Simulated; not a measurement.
# P_Si (−1) in a 108-atom cell of SiC (P6_3mc), part 2 of 2

One charge state (−1) of a substitutional impurity in SiC (P6_3mc), run in a cell of 108 host atoms with 1 Si taken out and 1 P put in.

Plane-wave PAW DFT, r2SCAN and HSE06; relaxation and single points of a defect supercell at fixed charge in a uniform background.

So far: The starting structure; Relaxing the atoms, r2SCAN.

In doubt: a hybrid run on one k-point, which bears on gaps, levels and energies.

### 3. Geometry, HSE06

Level of this step: plane-wave PAW DFT, HSE06; relaxation of all atoms of a supercell at fixed charge in a uniform background; PAW set soft_1.

A change of functional changes the forces, most of all where a carrier localises, so the structure is relaxed again under HSE06.

Input file qm1.hrelax/input.yaml:

```yaml
crystal:
  checkpoint: "../qm1.relax.run"
  host: checkpoint
total_charge: -1
basis:
  ecutwfc: 420
  xc_grid: 2
hamiltonian:
  xc: hse06
  pseudopotentials: { kind: paw, paw: { folder: soft_1 } }
kpoints:
  mp_grid: { grid: [1, 1, 1], shift: [0.25, 0.25, 0.25] }
scf:
  occupations: { method: fixed }
  max_iter: 100
output:
  forces: true
  charged_corrections:
    epsilon: [7.09, 7.09, 7.35]
    static_epsilon: [10.43, 10.43, 10.95]
    defect_position: [0.666667, 0.666667, 0.499722]
relax:
  f_tol: 0.03
  max_steps: 40
  escape_saddle: false
checkpoint:
  write: "../qm1.hrelax.run"
  compress: false
  write_wavefunctions: true
  write_every: 100000
```

Started as:

```bash
dft run input.yaml --threads 8 --pin off --max-ram 18841MiB --backend cpu --events-out ev --progress --plain --runs-dir out
```

Numbers of over 12 decimals in the logs are rounded to 6 here.

The program printed:

```text
[...]
Warning: kpoints.mp_grid.shift: disabling space-group detection — at a shift other than 0 and half a step a hybrid functional's run that is held to the crystal's symmetry can end above its lowest state, and by default nothing tells of it, so the full k-mesh [...]
crystal.checkpoint: the structure is that of <dir>, a `relax` run, at its step 10: its result, under r2scan at a charge of -1 e; 108 atoms read, 0 with a starting moment; this deck's functional is hse06; no density is read with it (checkpoint.read); [...]
exact exchange: scf.exx.singularity resolves to wigner_seitz, which cuts the screened interaction at the faces of the exchange supercell's Wigner-Seitz cell, so that each pair interacts once, at the shortest of its separations (the periodic images that this [...]
[...]
davidson cushion auto → on  (no smearing: the cushion is to keep the highest requested band from converging to the state above it; pin scf.eigensolver.cushion to override)
Crystal: 108 atoms, lattice volume = 1116.095 Å³
Basis set: ecut = 420 eV, 21747 PW (Γ), exchange–correlation on 128×128×216 points (8 copies of the dense FFT grid, shifted against one another)
Bands: 325, of which v1, the nominal top of the filled ones, is band 217 counted from 1 (216 counted from 0)
Symmetry: 1 space group operations
k-points: 1
[...]
SCF iter   1: F=—  HF=-48094.002417 eV  |F-HF|=—  |Δ(HF+E_count)|=         —  Δρ=1.35e-1  dr2=2.54e2  ethr=1.00e-1  ⟨swp⟩=5.0  Hψ=1284  notcnv=0
[...]
SCF iter  17: F=-48016.867157 eV  HF=-48016.867157 eV  |F-HF|=8.58e-9  |Δ(HF+E_count)|=   1.45e-8  Δρ=1.30e-6  dr2=1.80e-8  ethr=4.62e-11  ⟨swp⟩=3.0  Hψ=755  notcnv=0
SCF 1 converged in 17 iterations: F = -48016.867157 eV  dr2 = 1.80e-8
[...]
Exchange kernel: α = 0.2500, screened, ω = 0.2079 Å⁻¹, Wigner–Seitz truncation, v(0) = 889.3180 eV·Å³, q-mesh 1×1×1, nearest image of the exchange supercell L = 9.24 Å, pair-density grid 40×40×72, without the augmentation charges, whose exchange is taken in [...]
Frozen-core exchange: fock
[...]
SCF iter  10: F=-48051.020172 eV  HF=-48051.020181 eV  |F-HF|=8.49e-6  |Δ(HF+E_count)|=   7.22e-5  Δρ=1.74e-5  dr2=1.40e-5  ethr=3.66e-8  ⟨swp⟩=5.0  Hψ=862  notcnv=0
SCF 2 stopped early in 10 iterations: F = -48051.020172 eV  dr2 = 1.40e-5
  Residual-converged pass: ⟨swp⟩=4.0  Hψ=987  notcnv=0  max |occ|·‖R‖ = 4.4e-6 eV (tolerance 6.7e-6 eV)  dr2=1.38e-5  dr2_onsite=1.34e-7  max |Δocc| = 0.0e0
hybrid outer 1: dexx = +1.408e-1 eV, tail = 6.25e-5 eV
SCF iter   1: F=—  HF=-48051.019411 eV  |F-HF|=—  |Δ(HF+E_count)|=         —  Δρ=1.29e-5  dr2=2.76e-6  ethr=7.20e-8  ⟨swp⟩=7.0  Hψ=838  notcnv=0
[...]
SCF iter   5: F=-48051.019412 eV  HF=-48051.019412 eV  |F-HF|=1.30e-8  |Δ(HF+E_count)|=   1.71e-8  Δρ=6.68e-7  dr2=2.60e-8  ethr=4.79e-11  ⟨swp⟩=9.0  Hψ=989  notcnv=0
SCF 3 converged in 5 iterations: F = -48051.019412 eV  dr2 = 2.60e-8
[...]
hybrid outer 2: dexx = +1.092e-6 eV, tail = 5.44e-8 eV, Δε = 5.66e-4 eV (about 2.10e-5 eV left of the loop's levels), ΔF = 1.78e-3 eV/Å (tail 4.61e-4)
WARN: the filled states extend beyond the cell (their overlap across the Brillouin zone is 0.024, against 0 in a metal and nearly 1 for localised states). With one k-point a hybrid's gap, moments and forces can then be wrong. [...]
relax step   1: F+E_penalty+E_count = -48051.01941226 eV  Δ(F+E_penalty+E_count) = +0.000e0 eV  max|allowed force component| = 8.284e-2 eV/Å  Δτ_max = 0.0000 Å  (32 SCF iters, accepted)
[...]
relax step   2: F+E_penalty+E_count = -48051.02065472 eV  Δ(F+E_penalty+E_count) = -1.242e-3 eV  max|allowed force component| = 5.159e-2 eV/Å  Δτ_max = 0.0026 Å  (15 SCF iters, accepted)
[...]
relax step   3: F+E_penalty+E_count = -48051.02104139 eV  Δ(F+E_penalty+E_count) = -3.867e-4 eV  max|allowed force component| = 4.679e-3 eV/Å  Δτ_max = 0.0024 Å  (15 SCF iters, accepted)
hybrid SCF converged: 3 outer / 15 inner (+0 warm-up), last move |dexx| = 1.84e-7 eV, tail = 1.70e-7 eV
Stability not checked: this state was not tested for a lower state beside it, because the functional holds exact exchange (a hybrid, or Hartree-Fock), whose exchange loop this test does not read (fock_operator; see scf.lower_state_search)
Free energy (F): -48051.021041 eV
[...]
Internal energy: -48051.021041 eV  (E = F + TS)
E sigma→0 (E₀):  -48051.021041 eV
Fermi energy:    11.991494 eV
[...]
--- Forces (eV/Å), atoms counted from 1 ---
  atom   1  Si    -0.00038323     0.00039526    -0.00165865
  atom   2  Si    -0.00016115    -0.00101717     0.00106956
  [... 26 atoms left out ...]
  atom  29  Si     0.00190457    -0.00131163     0.00032091
  [... 20 atoms left out ...]
  atom  50  Si     0.00025807    -0.00207332     0.00036452
  [... 2 atoms left out ...]
  atom  53  Si    -0.00182371    -0.00190944     0.00094881
  [... 5 atoms left out ...]
  atom  59  C      0.00027376     0.00379827    -0.00288469
  [... 3 atoms left out ...]
  atom  63  Si     0.00097897    -0.00046167     0.00237514
  [... 7 atoms left out ...]
  atom  71  C      0.00021080     0.00083475    -0.00022400
  [... 17 atoms left out ...]
  atom  89  Si     0.00218849    -0.00057538     0.00024694
  [... 11 atoms left out ...]
  atom 101  P      0.00153997    -0.00192370     0.00467867
  [... 2 atoms left out ...]
  atom 104  C     -0.00012510     0.00052584    -0.00267196
  [... 2 atoms left out ...]
  atom 107  C     -0.00211499    -0.00053638    -0.00009574
  [... 1 atom left out ...]
  max |Σ_I F_I| component: 6.81e-5 eV/Å
[...]
--- Band table (eV) ---
[...]
guard bands above this table: 30 of the run's 325 bands. The solve was not asked for them (output.publish_guard_bands: true or output.eigenvalues: true publishes all)
--- Relaxed structure (3 steps of the walk, 3 accepted, 0 SCFs on fresh bases) ---
  F+E_penalty+E_count = -48051.02104139 eV   max|allowed force component| = 4.679e-3 eV/Å
  atoms:
    - { symbol: Si, position: [0.110230, 0.218248, 0.832728] }
    - { symbol: Si, position: [0.224947, 0.116711, 0.332768] }
    [... 26 atoms left out ...]
    - { symbol: Si, position: [0.000765, 0.666784, 0.499593] }
    [... 20 atoms left out ...]
    - { symbol: Si, position: [0.557132, 0.448311, 0.333301] }
    [... 2 atoms left out ...]
    - { symbol: Si, position: [0.332491, 0.336102, 0.499290] }
    [... 5 atoms left out ...]
    - { symbol: C, position: [0.559767, 0.453051, 0.540539] }
    [... 3 atoms left out ...]
    - { symbol: Si, position: [0.556065, 0.775991, 0.667486] }
    [... 7 atoms left out ...]
    - { symbol: C, position: [0.559314, 0.775490, 0.540439] }
    [... 17 atoms left out ...]
    - { symbol: Si, position: [0.669440, 0.335783, 0.499657] }
    [... 11 atoms left out ...]
    - { symbol: P, position: [0.667623, 0.669639, 0.499946] }
    [... 2 atoms left out ...]
    - { symbol: C, position: [0.669680, 0.673683, 0.378819] }
    [... 2 atoms left out ...]
    - { symbol: C, position: [0.882416, 0.775466, 0.540296] }
    [... 1 atom left out ...]
```

Wall time 11 min (8 threads of Arm Neoverse V2, shared host); peak memory 3.5 GiB.

No atom moved by 0.005 Å in the relaxation.

The largest force component ends at 0.0047 eV/Å, within the tolerance of 0.03 eV/Å. The energy fell by 0.00 eV.

Neighbours of P101 at the end:

| atom | distance (Å) |
| --- | --- |
| C71 | 1.819 |
| C107 | 1.823 |
| C104 | 1.830 |
| C59 | 1.838 |
| Si63 | 3.073 |
| Si50 | 3.078 |
| Si77 | 3.080 |
| Si5 | 3.083 |
| Si65 | 3.084 |
| Si99 | 3.086 |
| Si53 | 3.088 |
| Si29 | 3.090 |
| Si89 | 3.092 |
| Si62 | 3.094 |
| Si98 | 3.095 |
| Si51 | 3.112 |

### 4. Single point

This run also reports how far each state near the gap is spread.

Input file qm1.hybq/input.yaml:

```yaml
crystal:
  checkpoint: "../qm1.hrelax.run"
  host: checkpoint
total_charge: -1
basis:
  ecutwfc: 420
  xc_grid: 2
hamiltonian:
  xc: hse06
  pseudopotentials: { kind: paw, paw: { folder: soft_1 } }
kpoints:
  mp_grid: { grid: [1, 1, 1], shift: [0.25, 0.25, 0.25] }
scf:
  occupations: { method: fixed }
  max_iter: 100
output:
  forces: true
  charged_corrections:
    epsilon: [7.09, 7.09, 7.35]
    static_epsilon: [10.43, 10.43, 10.95]
    defect_position: [0.666667, 0.666667, 0.499722]
  eigenvalues: true
  eigenstates: { localisation: true }
  populations: true
checkpoint:
  read: "../qm1.hrelax.run"
  write: "../qm1.hybq.run"
  compress: false
  write_wavefunctions: false
  write_every: 100000
```

The program printed:

```text
[...]
Crystal: 108 atoms, lattice volume = 1116.095 Å³
Basis set: ecut = 420 eV, 21747 PW (Γ), exchange–correlation on 128×128×216 points (8 copies of the dense FFT grid, shifted against one another)
Bands: 325, of which v1, the nominal top of the filled ones, is band 217 counted from 1 (216 counted from 0)
Symmetry: 1 space group operations
k-points: 1
[...]
Stability of the state it starts from, as read at its close in the unpolarized treatment: not read, because the functional holds exact exchange (a hybrid, or Hartree-Fock), whose exchange loop this test does not read (fock_operator)
[...]
Frozen-core exchange: fock
[...]
SCF iter   3: F=-48051.021041 eV  HF=-48051.021041 eV  |F-HF|=5.76e-9  |Δ(HF+E_count)|=   9.08e-8  Δρ=2.47e-7  dr2=6.17e-9  ethr=1.66e-12 (applied; sched 1.40e-12)  ⟨swp⟩=3.0  Hψ=1679  notcnv=0
SCF 1 converged in 3 iterations: F = -48051.021041 eV  dr2 = 6.17e-9
[...]
atom 101  P      0.00154217    -0.00191924     0.00473272
[...]
atom 104  C     -0.00011661     0.00053425    -0.00265858
[...]
atom 107  C     -0.00211311    -0.00054991    -0.00009846
  [... 1 atom left out ...]
  max |Σ_I F_I| component: 3.17e-5 eV/Å
[...]
F Makov-Payne    = n/a  (the rows are of the electrons' constant alone; dft place-levels tells what screens the charge)
[...]
--- Band table (eV) ---
[...]
--- Löwdin populations: 108 sites ---
  site symbol       q [e]
     0     Si      2.9682
     1     Si      2.9669
[...]
28     Si      2.9967
[...]
49     Si      2.9767
[...]
52     Si      2.9957
[...]
58      C      4.9130
[...]
62     Si      2.9995
[...]
70      C      4.9089
  [... 17 atoms left out ...]
    88     Si      2.9926
  [... 11 atoms left out ...]
   100      P      3.7420
  [... 2 atoms left out ...]
   103      C      4.9112
  [... 2 atoms left out ...]
   106      C      4.9134
  [... 1 atom left out ...]
  spilling = 0.010667 (of n_electrons = 434.000000)
[key lines of the parts left out:]
Free energy (F): -48051.021041 eV
Fermi energy:    11.991490 eV
```

It took 2.2 min on 8 threads; peak memory 3.8 GiB; 17 min of CPU time.

In the SCF lines HF is the Harris–Foulkes energy and dr2 the Hartree energy of the density residual, in eV; the loop may stop once dr2 is under the threshold and the program's other checks hold. Hψ counts applications of the Hamiltonian.

From eigenstates.tsv, first k-point; energies on the run's zero. The participation number counts the atoms that a state is spread over, of 108; bands count from 0.

| spin | band | energy (eV) | occupation | participation | largest share on | share |
| --- | --- | --- | --- | --- | --- | --- |
| both | 211 | 8.194 | 2.00 | 70.8 | C44 | 0.03 |
| both | 212 | 8.340 | 2.00 | 77.8 | C9 | 0.02 |
| both | 213 | 8.392 | 2.00 | 78.7 | C24 | 0.02 |
| both | 214 | 8.455 | 2.00 | 69.9 | C91 | 0.03 |
| both | 215 | 8.607 | 2.00 | 80.7 | C19 | 0.02 |
| both | 216 | 11.992 | 2.00 | 87.6 | P101 | 0.02 |
| both | 217 | 12.300 | 0.00 | 100.6 | P101 | 0.02 |
| both | 218 | 12.476 | 0.00 | 85.5 | Si64 | 0.02 |
| both | 219 | 12.571 | 0.00 | 96.2 | P101 | 0.02 |
| both | 220 | 12.853 | 0.00 | 104.1 | P101 | 0.02 |
| both | 221 | 13.314 | 0.00 | 93.3 | P101 | 0.03 |

Under HSE06 at one point at (¼, ¼, ¼), the highest filled state is spread over 88 of 108 atoms, and the lowest empty one, 0.31 eV above it, is spread over 101 of 108 atoms.

Löwdin populations of the atoms near the centre, and their excess over far atoms of the same element, which can also hold differences between inequivalent host sites (the log counts sites from 0):

| atom | distance from the centre (Å) | electrons | excess |
| --- | --- | --- | --- |
| P101 | 0.02 | 3.742 | - |
| C59 | 1.82 | 4.913 | -0.047 |
| C104 | 1.83 | 4.911 | -0.049 |
| C107 | 1.83 | 4.913 | -0.047 |
| C71 | 1.84 | 4.909 | -0.051 |
| Si50 | 3.06 | 2.977 | -0.001 |
| Si89 | 3.07 | 2.993 | 0.015 |
| Si53 | 3.07 | 2.996 | 0.018 |

### 5. Results

| Property | Result |
| --- | --- |
| charge | −1 |
| total moment | none, the run has no spin polarisation |
| energy gained in the first finished relaxation of this state as set up | 3.52 eV, from the randomly displaced start |
| largest displacement from the ideal sites (HSE06) | 0.09 Å, counted against the far atoms |
| neighbours of P101 (HSE06) | C 1.82, C 1.82, C 1.83, C 1.84, Si 3.07, Si 3.08, Si 3.08, Si 3.08, Si 3.08, Si 3.09, Si 3.09, Si 3.09, Si 3.09, Si 3.09 Å |
| move of P101 off its site | 0.04 Å |
| highest filled state at the first k-point | spread over 88 of 108 atoms |
| lowest empty state at the first k-point | 0.31 eV above it, spread over 101 of 108 atoms |

What this shows: At charge −1 the cell relaxes by 3.52 eV from its start (a figure that depends in part on that start) in its first finished relaxation; after the last one (HSE06) atoms stand up to 0.09 Å from the ideal sites; at the first k-point the highest filled state is spread over 88 of 108 atoms and the lowest empty one lies 0.31 eV above it. The energy fell by 3.523 eV from the randomly displaced start; against the sites as typed, C104 ends farthest off, by 0.08 Å, once the mean shift is taken out. Limits: one k-point off the zone centre stands for the whole zone.

[Logs are printed without paths, hosts, clocks, repeated set-up lines and the standing remarks that a program may print on its own settings, such as how far it seeks lower states.]

[Hosts, paths, dates, database ids (printed as entryN), source tags and the programs' standing remarks are cut or masked in the printed files.]

[A defect's name tells the site on which it was built; relaxed atoms can leave that site.]

[For some hosts the program warned that the k-mesh of the response run may be too coarse for force constants and the static dielectric constant; such warnings are not shown here.]
